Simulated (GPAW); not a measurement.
**NaF (Villiaumite): changed settings of a GW run in GPAW**

A base run on NaF (Villiaumite), then changed inputs.

Main program and level: GPAW 26.7.0; PBE and many-body steps on it, plane waves.

### Step 1. The structure

Symmetry: Fm-3m, No. 225, cubic system. Conventional cell: a = 4.640 Å, b = 4.640 Å, c = 4.640 Å, α = 90.00°, β = 90.00°, γ = 90.00°. Nearest to Na lie 6 F at 2.32 Å. Nearest to F lie 6 Na at 2.32 Å. Farther neighbours and most contacts between anions are not listed.

Structure file:

```cif
data_structure
_symmetry_space_group_name_H-M 'P 1'
_symmetry_Int_Tables_number 1
_cell_length_a 3.2810
_cell_length_b 3.2810
_cell_length_c 3.2810
_cell_angle_alpha 60.000
_cell_angle_beta 60.000
_cell_angle_gamma 60.000
_cell_volume 24.97
loop_
_atom_site_label
_atom_site_type_symbol
_atom_site_fract_x
_atom_site_fract_y
_atom_site_fract_z
_atom_site_occupancy
Na1 Na 0.00000 0.00000 0.00000 1
F2 F 0.50000 0.50000 0.50000 1
```

The cell and positions come from the Crystallography Open Database and are kept as given unless a step says otherwise.

### Step 2. Base

This step: GPAW 26.7.0; G0W0 on PBE, plane waves, PAW.

Now the one-shot GW correction: screening in the RPA, then the self-energy of the levels asked for.

Contents of run.py:

```python
import json
import numpy as np
from gpaw.mpi import world
from gpaw.response.g0w0 import G0W0

gw = G0W0('full.gpw',
    filename='gw',
    kpts=[0],
    bands=(5, 9),
    ecut=75,
    nbands=36,
    integrate_gamma='WS',
    ppa=True)
gw.calculate()
res = {mode: {k: v for k, v in r.items() if k != 'sigma_eskwn'}
       for mode, r in gw.all_results.items()}

if world.rank == 0:
    with open('result.json', 'w') as f:
        json.dump(res, f, default=lambda x: x.tolist())
```

On the command line:

```bash
$ mpirun -n 4 gpaw python run.py
```

Numbers of over 12 decimals in the logs are rounded to 6 here.

The log of the run:

```text
Using integrator: PointIntegrator
FrequencyGridDescriptor(from 0.000+0.000j to 0.000+27.211j eV, 2 points)
Nonperiodic BCs:  [False False False]
Using integrator: PointIntegrator
FrequencyGridDescriptor(from 0.000+0.000j to 0.000+27.211j eV, 2 points)
Nonperiodic BCs:  [False False False]
  ___  _ _ _
 |   || | | |
 | | || | | |
 |__ ||_____|
 |___|

BZ k-points: Symmetries present (total): 48

  [... matrices ...]
216 k-points: 6 x 6 x 6 Monkhorst-Pack grid + [1/12,1/12,1/12]
16 k-points in the irreducible part of the Brillouin zone
       k-points in crystal coordinates                weights
   0:     0.00000000    0.00000000    0.00000000          1/216
   1:     0.16666667    0.16666667    0.00000000          6/216
   2:     0.16666667    0.16666667    0.16666667          8/216
   3:     0.33333333    0.16666667    0.16666667         12/216
   4:     0.33333333    0.33333333   -0.33333333         12/216
   5:     0.33333333    0.33333333    0.00000000          6/216
   6:     0.33333333    0.33333333    0.16666667         24/216
   7:     0.33333333    0.33333333    0.33333333          8/216
   8:     0.50000000    0.33333333   -0.33333333         24/216
   9:     0.50000000    0.33333333   -0.16666667         12/216
          ...
  15:     0.50000000    0.50000000    0.50000000          4/216

Distributing spins, k-points and bands (1 x 1 x 4) over 4 processes
Number of blocks: 1

Quasi particle states:
k-points (IBZ indices): [0]
Band range: (5, 9)
  [... matrices ...]
Computational parameters:
Plane wave cut-off: 75 eV
Number of bands: 36
Coulomb cutoff: None
Broadening: 0.1 eV

fxc modes: GW
Kernel: RPA
Using Godby-Needs plasmon-pole approximation:
  Fitting energy: i*E0, E0 = 1.000 Hartree
Summing all q:

Calculating screened Coulomb potential
No Coulomb truncation
FrequencyGridDescriptor(from 0.000+0.000j to 0.000+27.211j eV, 2 points)
Removing empty qpoint cache files...

Calculating chi0 body with:
    Ground state adapter containing:
    Number of spins: 1
    Number of kpoints: 216
    Number of irreducible kpoints: 16
    Number of completely occupied states: 7
    Number of partially occupied states: 7
    Occupied states memory: 0.8544921875 M / cpu

    Linear response parametrization:
    q_c: [1.3877787807814457e-17, 1.3877787807814457e-17, 1.3877787807814457e-17]
    Number of frequency points: 2
    Planewave cutoff: 75.0
    Number of bands: 36
    Number of planewaves: 27
    Broadening (eta): 1e-06
    comm.size: 4
    kncomm.size: 4
    blockcomm.size: 1

    Memory estimate of potentially large arrays:
        chi0_wGG: 0.022247 M / cpu
Integrating chi0 body.

Symmetries of q_c:
    Direct symmetries (Uq -> q): 48
    Indirect symmetries (TUq -> q): 0
In total 48 allowed symmetries.

  [... matrices ...]
16 groups of equivalent kpoints. 92.592593% reduction.

Integral kind: response function
Integrating chi0 head and wings.

Symmetries of q_c:
    Direct symmetries (Uq -> q): 48
    Indirect symmetries (TUq -> q): 0
In total 48 allowed symmetries.

  [... matrices ...]
16 groups of equivalent kpoints. 92.592593% reduction.

Integral kind: response function wings

Calculating chi0 body with:
    Ground state adapter containing:
    Number of spins: 1
    Number of kpoints: 216
    Number of irreducible kpoints: 16
    Number of completely occupied states: 7
    Number of partially occupied states: 7
[... the further q-points ...]

Results:
f:      Occupation numbers
eps:     KS-eigenvalues [eV]
vxc:     KS vxc [eV]
exx:     Exact exchange [eV]
sigma:   Self-energies [eV]
dsigma:  Self-energy derivatives
Z:       Renormalization factors
qp:      QP-energies [eV]

k-point 0 (0): (0.000, 0.000, 0.000)                GW
band       f     eps     vxc     exx   sigma  dsigma       Z      qp
                                                                   GW
   5   1.000  -1.755 -23.616 -31.289   4.544  -0.210   0.826  -4.340
   6   1.000  -1.755 -23.616 -31.289   4.544  -0.210   0.826  -4.340
   7   0.000   4.552 -10.086  -5.862  -2.541  -0.104   0.906   6.077
   8   0.000  17.233  -7.089  -2.119  -2.904  -0.051   0.951  19.199
```

Elapsed: 15 s, on 4 MPI ranks of Arm Neoverse V2, shared host; peak memory 0.92 GiB.

This step gave:

```yaml
g0w0_gap_on_the_points_computed: 10.42 eV
least_direct_g0w0_gap_on_the_computed_points: 10.42 eV
z_at_the_valence_top: 0.8263
z_at_the_conduction_bottom: 0.9062
starting_gap_on_the_mesh: 6.307 eV
k_of_the_valence_top: 0, 0, 0
k_of_the_conduction_bottom: 0, 0, 0
```

The gap on the mesh goes from 6.31 eV to 10.42 eV, a correction of +4.11 eV.

### Step 3. Fit frequency of the plasmon pole

Edit run.py of step 2 so:

```diff
@@ -9,6 +9,7 @@
     bands=(5, 9),
-    ecut=75,
-    nbands=36,
+    ecut=100,
+    nbands=56,
     integrate_gamma='WS',
-    ppa=True)
+    ppa=True,
+    E0=15.0)
 gw.calculate()
```

On the command line:

```bash
$ mpirun -n 4 gpaw python run.py
```

The log of the run:

```text
Using integrator: PointIntegrator
FrequencyGridDescriptor(from 0.000+0.000j to 0.000+15.000j eV, 2 points)
Nonperiodic BCs:  [False False False]
Using integrator: PointIntegrator
FrequencyGridDescriptor(from 0.000+0.000j to 0.000+15.000j eV, 2 points)
Nonperiodic BCs:  [False False False]
  ___  _ _ _
 |   || | | |
 | | || | | |
 |__ ||_____|
 |___|

BZ k-points: Symmetries present (total): 48

  [... matrices ...]
216 k-points: 6 x 6 x 6 Monkhorst-Pack grid + [1/12,1/12,1/12]
16 k-points in the irreducible part of the Brillouin zone
       k-points in crystal coordinates                weights
   0:     0.00000000    0.00000000    0.00000000          1/216
   1:     0.16666667    0.16666667    0.00000000          6/216
   2:     0.16666667    0.16666667    0.16666667          8/216
[...]
9:     0.50000000    0.33333333   -0.16666667         12/216
          ...
  15:     0.50000000    0.50000000    0.50000000          4/216

Distributing spins, k-points and bands (1 x 1 x 4) over 4 processes
Number of blocks: 1

Quasi particle states:
k-points (IBZ indices): [0]
Band range: (5, 9)
  [... matrices ...]
Computational parameters:
Plane wave cut-off: 100 eV
Number of bands: 56
Coulomb cutoff: None
Broadening: 0.1 eV

fxc modes: GW
Kernel: RPA
Using Godby-Needs plasmon-pole approximation:
  Fitting energy: i*E0, E0 = 0.551 Hartree
Summing all q:

Calculating screened Coulomb potential
No Coulomb truncation
FrequencyGridDescriptor(from 0.000+0.000j to 0.000+15.000j eV, 2 points)
Removing empty qpoint cache files...

Calculating chi0 body with:
    Ground state adapter containing:
    Number of spins: 1
    Number of kpoints: 216
    Number of irreducible kpoints: 16
    Number of completely occupied states: 7
    Number of partially occupied states: 7
    Occupied states memory: 0.8544921875 M / cpu

    Linear response parametrization:
    q_c: [1.3877787807814457e-17, 1.3877787807814457e-17, 1.3877787807814457e-17]
    Number of frequency points: 2
    Planewave cutoff: 100.0
    Number of bands: 56
    Number of planewaves: 59
    Broadening (eta): 1e-06
    comm.size: 4
    kncomm.size: 4
    blockcomm.size: 1

    Memory estimate of potentially large arrays:
        chi0_wGG: 0.106232 M / cpu
Integrating chi0 body.

Symmetries of q_c:
    Direct symmetries (Uq -> q): 48
    Indirect symmetries (TUq -> q): 0
In total 48 allowed symmetries.

  [... matrices ...]
16 groups of equivalent kpoints. 92.592593% reduction.

Integral kind: response function
Integrating chi0 head and wings.

Symmetries of q_c:
    Direct symmetries (Uq -> q): 48
    Indirect symmetries (TUq -> q): 0
In total 48 allowed symmetries.

  [... matrices ...]
16 groups of equivalent kpoints. 92.592593% reduction.

Integral kind: response function wings

Calculating chi0 body with:
    Ground state adapter containing:
    Number of spins: 1
    Number of kpoints: 216
    Number of irreducible kpoints: 16
    Number of completely occupied states: 7
    Number of partially occupied states: 7
[... the further q-points ...]

Results:
f:      Occupation numbers
eps:     KS-eigenvalues [eV]
vxc:     KS vxc [eV]
exx:     Exact exchange [eV]
sigma:   Self-energies [eV]
dsigma:  Self-energy derivatives
Z:       Renormalization factors
qp:      QP-energies [eV]

k-point 0 (0): (0.000, 0.000, 0.000)                GW
band       f     eps     vxc     exx   sigma  dsigma       Z      qp
                                                                   GW
   5   1.000  -1.755 -23.616 -31.289   4.593  -0.236   0.809  -4.247
   6   1.000  -1.755 -23.616 -31.289   4.593  -0.236   0.809  -4.247
   7   0.000   4.552 -10.086  -5.862  -2.542  -0.116   0.896   6.059
   8   0.000  17.233  -7.089  -2.119  -3.004  -0.134   0.882  18.966
```

The job ended after 21 s (4 MPI ranks; peak memory 1.1 GiB; 83 s of CPU time).

Numbers from this step:

```yaml
g0w0_gap_on_the_points_computed: 10.31 eV
least_direct_g0w0_gap_on_the_computed_points: 10.31 eV
z_at_the_valence_top: 0.8093
z_at_the_conduction_bottom: 0.8962
starting_gap_on_the_mesh: 6.307 eV
k_of_the_valence_top: 0, 0, 0
k_of_the_conduction_bottom: 0, 0, 0
```

Against G0W0 in GPAW (6×6×6 mesh, 36 bands, screening to 75 eV, Godby-Needs plasmon pole), the gap moves by −0.110 eV.

### Step 4. Response cutoff of 2 eV

Edit run.py of step 3 so:

```diff
@@ -9,7 +9,6 @@
     bands=(5, 9),
-    ecut=100,
-    nbands=56,
+    ecut=2,
+    nbands=27,
     integrate_gamma='WS',
-    ppa=True,
-    E0=15.0)
+    ppa=True)
 gw.calculate()
```

On the command line:

```bash
$ mpirun -n 4 gpaw python run.py
```

The log of the run:

```text
Using integrator: PointIntegrator
FrequencyGridDescriptor(from 0.000+0.000j to 0.000+27.211j eV, 2 points)
Nonperiodic BCs:  [False False False]
Using integrator: PointIntegrator
FrequencyGridDescriptor(from 0.000+0.000j to 0.000+27.211j eV, 2 points)
Nonperiodic BCs:  [False False False]
  ___  _ _ _
 |   || | | |
 | | || | | |
 |__ ||_____|
 |___|

BZ k-points: Symmetries present (total): 48

  [... matrices ...]
216 k-points: 6 x 6 x 6 Monkhorst-Pack grid + [1/12,1/12,1/12]
16 k-points in the irreducible part of the Brillouin zone
       k-points in crystal coordinates                weights
   0:     0.00000000    0.00000000    0.00000000          1/216
   1:     0.16666667    0.16666667    0.00000000          6/216
   2:     0.16666667    0.16666667    0.16666667          8/216
[...]
9:     0.50000000    0.33333333   -0.16666667         12/216
          ...
  15:     0.50000000    0.50000000    0.50000000          4/216

Distributing spins, k-points and bands (1 x 1 x 4) over 4 processes
Number of blocks: 1

Quasi particle states:
k-points (IBZ indices): [0]
Band range: (5, 9)
  [... matrices ...]
Computational parameters:
Plane wave cut-off: 2 eV
Number of bands: 27
Coulomb cutoff: None
Broadening: 0.1 eV

fxc modes: GW
Kernel: RPA
Using Godby-Needs plasmon-pole approximation:
  Fitting energy: i*E0, E0 = 1.000 Hartree
Summing all q:

Calculating screened Coulomb potential
No Coulomb truncation
FrequencyGridDescriptor(from 0.000+0.000j to 0.000+27.211j eV, 2 points)
Removing empty qpoint cache files...

Calculating chi0 body with:
    Ground state adapter containing:
    Number of spins: 1
    Number of kpoints: 216
    Number of irreducible kpoints: 16
    Number of completely occupied states: 7
    Number of partially occupied states: 7
    Occupied states memory: 0.8544921875 M / cpu

    Linear response parametrization:
    q_c: [1.3877787807814457e-17, 1.3877787807814457e-17, 1.3877787807814457e-17]
    Number of frequency points: 2
    Planewave cutoff: 2.0
    Number of bands: 27
    Number of planewaves: 1
    Broadening (eta): 1e-06
    comm.size: 4
    kncomm.size: 4
    blockcomm.size: 1

    Memory estimate of potentially large arrays:
        chi0_wGG: 3.0517578125e-05 M / cpu
Integrating chi0 body.

Symmetries of q_c:
    Direct symmetries (Uq -> q): 48
    Indirect symmetries (TUq -> q): 0
In total 48 allowed symmetries.

  [... matrices ...]
16 groups of equivalent kpoints. 92.592593% reduction.

Integral kind: response function
Integrating chi0 head and wings.

Symmetries of q_c:
    Direct symmetries (Uq -> q): 48
    Indirect symmetries (TUq -> q): 0
In total 48 allowed symmetries.

  [... matrices ...]
16 groups of equivalent kpoints. 92.592593% reduction.

Integral kind: response function wings

Calculating chi0 body with:
    Ground state adapter containing:
    Number of spins: 1
    Number of kpoints: 216
    Number of irreducible kpoints: 16
    Number of completely occupied states: 7
    Number of partially occupied states: 7
    Occupied states memory: 0.8544921875 M / cpu

    Linear response parametrization:
    q_c: [0.166667, 0.166667, 1.3877787807814457e-17]
    Number of frequency points: 2
    Planewave cutoff: 2.0
    Number of bands: 27
    Number of planewaves: 1
    Broadening (eta): 1e-06
    comm.size: 4
    kncomm.size: 4
    blockcomm.size: 1

    Memory estimate of potentially large arrays:
        chi0_wGG: 3.0517578125e-05 M / cpu
Integrating chi0 body.

Symmetries of q_c:
    Direct symmetries (Uq -> q): 8
    Indirect symmetries (TUq -> q): 0
In total 8 allowed symmetries.

  [... matrices ...]
48 groups of equivalent kpoints. 77.777778% reduction.

Integral kind: response function

[... 3 further calls ...]

--- the script ended with ---
ValueError: zero-size array to reduction operation maximum which has no identity
```

Run time: 14 s. Hardware: 4 MPI ranks; peak memory 0.89 GiB.

The run stopped with an error after 14 s.

The program's words: ValueError: zero-size array to reduction operation maximum which has no identity

The fault put into this input: response cutoff of 2 eV.

### Step 5. The runs together

Times are wall times on 4 MPI ranks of Arm Neoverse V2, shared host, good to a factor of about two.

```csv
run,mesh,bands,screening cutoff (eV),DFT gap (eV),gap on the mesh (eV),direct (eV),time
base,6×6×6,36,75,6.307,10.416,10.416,15 s
fit frequency of the plasmon pole,6×6×6,56,100,6.307,10.306,10.306,21 s
```

### Step 6. Results

```json
{
  "base": "10.416 eV",
  "fit frequency of the plasmon pole": "10.306 eV",
  "known limits": "not at the basis limit"
}
```

Fit frequency of the plasmon pole: −0.110 eV against base (keys changed: ecut_chi, nbands and E0; the shift is their joint effect). Bands and cutoff are finite, so the gap is not at the basis limit. The miss can reach some tenths of an eV and take either sign; the mesh is an error of its own. These stock PAW sets were not made for GW. In the G0W0 runs levels were corrected at 1 k point alone, so a gap called «on the mesh» is the least over those, and an edge elsewhere would be missed.

[Paths, hosts, dates, memory and timing lines, banners, echoed tables and standing remarks are left out of the program output.]

[Logs are printed without paths, hosts, clocks, repeated set-up lines and the standing remarks that a program may print on its own settings, such as how far it seeks lower states.]

[Runs of the session that timed out or met a known fault of the program may be left out.]

[Hosts, paths, dates, database ids (printed as entryN), source tags and the programs' standing remarks are cut or masked in the printed files.]
